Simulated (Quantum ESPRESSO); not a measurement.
# YN: band edges, effective masses and transport, part 2 of 4

Wanted: the gap, valleys, effective masses and constant-relaxation-time transport of YN.

Quantum ESPRESSO 7.5; DFT PBE, scalar-relativistic, plane waves, PseudoDojo norm-conserving pseudopotentials.

So far, gap on the ground-state mesh (eV): step 2 (a first look on a coarse mesh) 0.173.

### Step 3. Ground state

The self-consistent density of the unstrained cell, on which its band runs build.

scf.in reads:

```
 &control
    calculation='scf',
    prefix='x',
    outdir='./tmp',
    pseudo_dir='./pseudo',
    tprnfor=.true.,
    tstress=.true.,
 /
 &system
    ibrav=0,
    nat=2,
    ntyp=2,
    ecutwfc=84.0,
    occupations='smearing',
    smearing='gaussian',
    degauss=0.002,
 /
 &electrons
    conv_thr=1.0d-12,
    mixing_beta=0.7,
    electron_maxstep=100,
 /
ATOMIC_SPECIES
 Y      88.9058  Y.upf
 N      14.0070  N.upf
CELL_PARAMETERS angstrom
     0.000000000    2.438500000    2.438500000
     2.438500000    0.000000000    2.438500000
     2.438500000    2.438500000    0.000000000
ATOMIC_POSITIONS crystal
 Y      0.000000000   0.000000000   0.000000000
 N      0.500000000   0.500000000   0.500000000
K_POINTS automatic
 12 12 12 0 0 0
```

Run with:

```
$ OMP_NUM_THREADS=1 mpirun -n 4 pw.x -nk 4 -in scf.in > scf.out
```

Output:

```text
[banner, memory and clock lines left out]
Program PWSCF v.7.5

     Message from routine setup:
     using ibrav=0 with symmetry is DISCOURAGED, use correct ibrav instead

     G-vector sticks info

     bravais-lattice index     =            0
     lattice parameter (alat)  =       6.5168  a.u.
     unit-cell volume          =     195.7018 (a.u.)^3
     number of atoms/cell      =            2
     number of atomic types    =            2
     number of electrons       =        16.00
     number of Kohn-Sham states=           12
     kinetic-energy cutoff     =      84.0000  Ry
     charge density cutoff     =     336.0000  Ry
     scf convergence threshold =      1.0E-12
     mixing beta               =       0.7000
     number of iterations used =            8  plain     mixing
     Exchange-correlation= PBE
                           (   1   4   3   4   0   0   0)

     celldm(1)=   6.516833  celldm(2)=   0.000000  celldm(3)=   0.000000
     celldm(4)=   0.000000  celldm(5)=   0.000000  celldm(6)=   0.000000

     crystal axes: (cart. coord. in units of alat)
               a(1) = (   0.000000   0.707107   0.707107 )
               a(2) = (   0.707107   0.000000   0.707107 )
               a(3) = (   0.707107   0.707107   0.000000 )

     reciprocal axes: (cart. coord. in units 2 pi/alat)
               b(1) = ( -0.707107  0.707107  0.707107 )
               b(2) = (  0.707107 -0.707107  0.707107 )
               b(3) = (  0.707107  0.707107 -0.707107 )

     PseudoPot. # 1 for Y  read from file:
     ./pseudo/Y.upf
     Pseudo is Norm-conserving + core correction, Zval = 11.0
     Using radial grid of 1766 points,  6 beta functions with:
                l(1) =   0
                l(2) =   0
                l(3) =   1
                l(4) =   1
                l(5) =   2
                l(6) =   2

     PseudoPot. # 2 for N  read from file:
     ./pseudo/N.upf
     Pseudo is Norm-conserving + core correction, Zval =  5.0
     Using radial grid of 1058 points,  4 beta functions with:
                l(1) =   0
                l(2) =   0
                l(3) =   1
                l(4) =   1

     atomic species   valence    mass     pseudopotential
     Y                11.00    88.90580     Y ( 1.00)
     N                 5.00    14.00700     N ( 1.00)

     48 Sym. Ops., with inversion, found

   Cartesian axes

     site n.     atom                  positions (alat units)
         1        Y      tau(   1) = (   0.0000000   0.0000000   0.0000000  )
         2        N      tau(   2) = (   0.7071068   0.7071068   0.7071068  )

     number of k points=    72  Gaussian smearing, width (Ry)=  0.0020
                       cart. coord. in units 2pi/alat
        k(    1) = (   0.0000000   0.0000000   0.0000000), wk =   0.0011574
        k(    2) = (   0.0589256   0.0589256  -0.0589256), wk =   0.0092593
        k(    3) = (   0.1178511   0.1178511  -0.1178511), wk =   0.0092593
        k(    4) = (   0.1767767   0.1767767  -0.1767767), wk =   0.0092593
        k(    5) = (   0.2357023   0.2357023  -0.2357023), wk =   0.0092593
        k(    6) = (   0.2946278   0.2946278  -0.2946278), wk =   0.0092593
        k(    7) = (  -0.3535534  -0.3535534   0.3535534), wk =   0.0046296
        k(    8) = (   0.1178511   0.0000000  -0.0000000), wk =   0.0069444
        k(    9) = (   0.1767767   0.0589256  -0.0589256), wk =   0.0277778
        k(   10) = (   0.2357023   0.1178511  -0.1178511), wk =   0.0277778
        k(   11) = (   0.2946278   0.1767767  -0.1767767), wk =   0.0277778
        k(   12) = (   0.3535534   0.2357023  -0.2357023), wk =   0.0277778
        k(   13) = (  -0.2946278  -0.4124790   0.4124790), wk =   0.0277778
        k(   14) = (  -0.2357023  -0.3535534   0.3535534), wk =   0.0277778
        k(   15) = (  -0.1767767  -0.2946278   0.2946278), wk =   0.0277778
        k(   16) = (  -0.1178511  -0.2357023   0.2357023), wk =   0.0277778
[...]
k(   65) = (  -0.2357023  -0.4714045   0.7071068), wk =   0.0277778
        k(   66) = (  -0.1767767  -0.4124790   0.6481812), wk =   0.0555556
        k(   67) = (  -0.1178511  -0.3535534   0.5892557), wk =   0.0277778
        k(   68) = (  -0.1178511  -0.4714045   0.7071068), wk =   0.0277778
        k(   69) = (  -0.0589256  -0.4124790   0.6481812), wk =   0.0555556
        k(   70) = (   0.0000000  -0.3535534   0.5892557), wk =   0.0277778
        k(   71) = (  -0.7071068   0.2357023   0.0000000), wk =   0.0138889
        k(   72) = (  -0.7071068   0.3535534   0.0000000), wk =   0.0069444

     Dense  grid:    20179 G-vectors     FFT dimensions: (  40,  40,  40)

     Initial potential from superposition of free atoms

     starting charge      15.9955, renormalised to      16.0000
     Starting wfcs are   14 randomized atomic wfcs

     per-process dynamical memory:    26.6 Mb

     Self-consistent Calculation

     iteration #  1     ecut=    84.00 Ry     beta= 0.70
     Davidson diagonalization with overlap
     ethr =  1.00E-02,  avg # of iterations =  2.2

     total energy              =    -102.19372711 Ry
     estimated scf accuracy    <       0.76048381 Ry

     iteration #  2     ecut=    84.00 Ry     beta= 0.70
     Davidson diagonalization with overlap
     ethr =  4.75E-03,  avg # of iterations =  3.8

     total energy              =    -102.20383582 Ry
     estimated scf accuracy    <       2.31983444 Ry

     iteration #  3     ecut=    84.00 Ry     beta= 0.70
     Davidson diagonalization with overlap
     ethr =  4.75E-03,  avg # of iterations =  3.0

     total energy              =    -102.59305625 Ry
     estimated scf accuracy    <       0.00713155 Ry

     iteration #  4     ecut=    84.00 Ry     beta= 0.70
     Davidson diagonalization with overlap
     ethr =  4.46E-05,  avg # of iterations =  5.0

     total energy              =    -102.59468768 Ry
     estimated scf accuracy    <       0.00780796 Ry

     iteration #  5     ecut=    84.00 Ry     beta= 0.70
     Davidson diagonalization with overlap
     ethr =  4.46E-05,  avg # of iterations =  3.2

     total energy              =    -102.59686712 Ry
     estimated scf accuracy    <       0.00580741 Ry

     iteration #  6     ecut=    84.00 Ry     beta= 0.70
     Davidson diagonalization with overlap
     ethr =  3.63E-05,  avg # of iterations =  1.0

     total energy              =    -102.59700440 Ry
     estimated scf accuracy    <       0.00086499 Ry

     iteration #  7     ecut=    84.00 Ry     beta= 0.70
     Davidson diagonalization with overlap
     ethr =  5.41E-06,  avg # of iterations =  3.0

[...]
16.5897  17.6318  17.6318  19.5667

          k = 0.2946 0.2946-0.2946 (  2542 PWs)   bands (ev):

   -28.3782  -9.2255  -8.2195  -8.2195   1.0462   8.4106  10.1242  10.1242
    17.4095  18.3836  18.3836  19.4961

          k =-0.3536-0.3536 0.3536 (  2512 PWs)   bands (ev):

   -28.3698  -9.2933  -8.2251  -8.2251   1.1672   8.2032  10.0198  10.0198
    18.0186  18.7072  18.7072  19.0868

          k = 0.1179 0.0000-0.0000 (  2577 PWs)   bands (ev):

   -28.4826  -8.2281  -8.1628  -8.1628  -0.4488  11.4769  12.1467  12.1467
    15.1284  15.8880  15.8880  16.8520

          k = 0.1768 0.0589-0.0589 (  2568 PWs)   bands (ev):

   -28.4650  -8.3998  -8.1881  -8.1723  -0.2084  10.7558  11.7401  11.8382
    15.0313  16.3160  16.4009  17.3950

          k = 0.2357 0.1179-0.1179 (  2561 PWs)   bands (ev):

   -28.4370  -8.6663  -8.2150  -8.1881   0.1629   9.9792  11.0778  11.3165
    15.2678  16.8779  17.0883  18.3409

          k = 0.2946 0.1768-0.1768 (  2543 PWs)   bands (ev):

   -28.4061  -8.9390  -8.2362  -8.2142   0.5637   9.2485  10.5211  10.7894
    15.7841  17.6047  17.8805  19.2402

          k = 0.3536 0.2357-0.2357 (  2537 PWs)   bands (ev):

   -28.3804  -9.1500  -8.2461  -8.2437   0.8944   8.6777  10.1861  10.3737
    16.5599  18.2735  18.5622  19.6843

          k =-0.2946-0.4125 0.4125 (  2534 PWs)   bands (ev):

   -28.3672  -9.2546  -8.2683  -8.2422   1.0706   8.3807  10.0822  10.1266
    17.4946  18.2435  18.7846  19.8690

          k =-0.2357-0.3536 0.3536 (  2537 PWs)   bands (ev):

   -28.3700  -9.2330  -8.2813  -8.2256   1.0422   8.4262  10.0737  10.1963
    17.4780  18.2991  18.3806  19.9340

          k =-0.1768-0.2946 0.2946 (  2535 PWs)   bands (ev):

   -28.3880  -9.0897  -8.2785  -8.2007   0.8159   8.8138  10.2210  10.5069
    16.6407  17.6000  18.4282  19.5708

          k =-0.1179-0.2357 0.2357 (  2550 PWs)   bands (ev):

   -28.4164  -8.8540  -8.2599  -8.1738   0.4533   9.4797  10.5565  10.9765
    16.0119  16.7757  17.8100  18.7651

          k =-0.0589-0.1768 0.1768 (  2572 PWs)   bands (ev):

[...]
k =-0.0000-0.1179 0.1179 (  2575 PWs)   bands (ev):

[...]
k = 0.2357 0.0000-0.0000 (  2569 PWs)   bands (ev):

[...]
k = 0.2946 0.0589-0.0589 (  2558 PWs)   bands (ev):

[...]
k = 0.3536 0.1179-0.1179 (  2543 PWs)   bands (ev):

[...]
k = 0.4125 0.1768-0.1768 (  2539 PWs)   bands (ev):

[...]
k =-0.2357-0.4714 0.4714 (  2534 PWs)   bands (ev):

[...]
k =-0.1768-0.4125 0.4125 (  2541 PWs)   bands (ev):

[...]
k =-0.1179-0.3536 0.3536 (  2548 PWs)   bands (ev):

[...]
k =-0.0589-0.2946 0.2946 (  2550 PWs)   bands (ev):

[...]
k = 0.0000-0.2357 0.2357 (  2561 PWs)   bands (ev):

[...]
k = 0.3536 0.0000 0.0000 (  2557 PWs)   bands (ev):

[...]
k = 0.4125 0.0589-0.0589 (  2544 PWs)   bands (ev):

[...]
k = 0.4714 0.1179-0.1179 (  2541 PWs)   bands (ev):

[...]
k =-0.1768-0.5303 0.5303 (  2546 PWs)   bands (ev):

[...]
k =-0.1179-0.4714 0.4714 (  2543 PWs)   bands (ev):

[...]
k =-0.0589-0.4125 0.4125 (  2547 PWs)   bands (ev):

[...]
k = 0.0000-0.3536 0.3536 (  2548 PWs)   bands (ev):

[...]
k = 0.4714 0.0000-0.0000 (  2534 PWs)   bands (ev):

[...]
k = 0.5303 0.0589-0.0589 (  2538 PWs)   bands (ev):

[...]
k =-0.1179-0.5893 0.5893 (  2534 PWs)   bands (ev):

[...]
k =-0.0589-0.5303 0.5303 (  2551 PWs)   bands (ev):

[...]
k = 0.5893 0.0000-0.0000 (  2526 PWs)   bands (ev):

[...]
k = 0.0000-0.5893 0.5893 (  2546 PWs)   bands (ev):

[...]
k =-0.7071 0.0000 0.0000 (  2498 PWs)   bands (ev):

[...]
k = 0.2357 0.1179 0.0000 (  2562 PWs)   bands (ev):

[...]
k = 0.2946 0.1768-0.0589 (  2551 PWs)   bands (ev):

[...]
k = 0.3536 0.2357-0.1179 (  2550 PWs)   bands (ev):

[...]
k = 0.3536 0.1179 0.0000 (  2551 PWs)   bands (ev):

[...]
k = 0.4125 0.1768-0.0589 (  2541 PWs)   bands (ev):

[...]
k = 0.0000-0.2357 0.3536 (  2547 PWs)   bands (ev):

[...]
k = 0.4714 0.1179-0.0000 (  2546 PWs)   bands (ev):

[...]
k = 0.0000-0.3536 0.4714 (  2544 PWs)   bands (ev):

[...]
k =-0.1179-0.5893 0.7071 (  2538 PWs)   bands (ev):

[...]
k =-0.0589-0.5303 0.6482 (  2540 PWs)   bands (ev):

[...]
k =-0.0000-0.4714 0.5893 (  2549 PWs)   bands (ev):

[...]
k =-0.7071 0.1179-0.0000 (  2526 PWs)   bands (ev):

[...]
k =-0.2357-0.4714 0.7071 (  2543 PWs)   bands (ev):

   -28.3607  -8.9467  -8.5170  -8.3298   0.4671   9.5020  10.5796  10.9681
    15.0698  18.3574  19.0501  19.2868

          k =-0.1768-0.4125 0.6482 (  2534 PWs)   bands (ev):

   -28.3456  -8.9617  -8.5950  -8.3762   0.4979   9.5600  10.5040  10.7805
    15.7369  17.5984  19.4735  19.7427

          k =-0.1179-0.3536 0.5893 (  2542 PWs)   bands (ev):

   -28.3401  -8.9644  -8.6219  -8.3977   0.5090   9.5664  10.5963  10.6138
    16.5126  16.7122  19.6616  20.1039

          k =-0.1179-0.4714 0.7071 (  2534 PWs)   bands (ev):

   -28.3384  -8.9187  -8.5866  -8.4647   0.2710  10.1222  10.7227  10.9427
    14.7963  18.1141  19.5719  19.9730

          k =-0.0589-0.4125 0.6482 (  2540 PWs)   bands (ev):

   -28.3328  -8.8504  -8.6913  -8.4890   0.3239  10.0521  10.6891  10.8028
    15.5687  17.2235  19.7764  20.0870

          k = 0.0000-0.3536 0.5893 (  2540 PWs)   bands (ev):

   -28.3355  -8.8530  -8.7186  -8.4460   0.4072   9.8191  10.6465  10.7401
    16.4002  16.5371  19.7893  19.8738

          k =-0.7071 0.2357 0.0000 (  2536 PWs)   bands (ev):

   -28.3303  -8.8791  -8.6119  -8.5400   0.1736  10.5220  10.7252  10.9412
    14.7083  17.9981  19.6060  20.2721

          k =-0.7071 0.3536 0.0000 (  2520 PWs)   bands (ev):

   -28.3301  -8.7471  -8.7471  -8.5617   0.3059  10.1283  10.7488  10.7488
    16.3185  16.3185  19.6691  20.2752

     the Fermi energy is    12.3820 ev

!    total energy              =    -102.59713470 Ry
     estimated scf accuracy    <          2.8E-13 Ry
     smearing contrib. (-TS)   =      -0.00000000 Ry
     internal energy E=F+TS    =    -102.59713470 Ry

     The total energy is F=E-TS. E is the sum of the following terms:
     one-electron contribution =      -7.30418276 Ry
     hartree contribution      =      12.53251157 Ry
     xc contribution           =     -22.18702604 Ry
     ewald contribution        =     -85.63843747 Ry

     convergence has been achieved in  18 iterations

     Forces acting on atoms (cartesian axes, Ry/au):

     atom    1 type  1   force =    -0.00000000    0.00000000    0.00000000
     atom    2 type  2   force =     0.00000000   -0.00000000   -0.00000000

     Total force =     0.000000     Total SCF correction =     0.000000

     Computing stress (Cartesian axis) and pressure

          total   stress  (Ry/bohr**3)                   (kbar)     P=       29.04
   0.00019741  -0.00000000  -0.00000000           29.04       -0.00       -0.00
  -0.00000000   0.00019741  -0.00000000           -0.00       29.04       -0.00
  -0.00000000  -0.00000000   0.00019741           -0.00       -0.00       29.04

     XML data file, charge density, pseudopotentials, collected wavefunctions
```

It took 6.3 s on 4 MPI ranks of AMD EPYC 9R45 (Zen 5), shared host; peak memory 0.08 GiB; 24 s of CPU time.

This step gave:

```yaml
free_energy: -1395.9051 eV
energy_per_atom: -697.9526 eV
pressure: 2.904 GPa
gap_on_the_ground_state_mesh: 0.1813 eV
```

The run ends at a pressure of 2.90 GPa.

(Part 2 of 4 ends here.)

[Launcher and loader lines and one remark on files are left out of these logs.]

[Logs are printed without paths, hosts, clocks, repeated set-up lines and the standing remarks that a program may print on its own settings, such as how far it seeks lower states.]

[Hosts, paths, dates, database ids (printed as entryN), source tags and the programs' standing remarks are cut or masked in the printed files.]
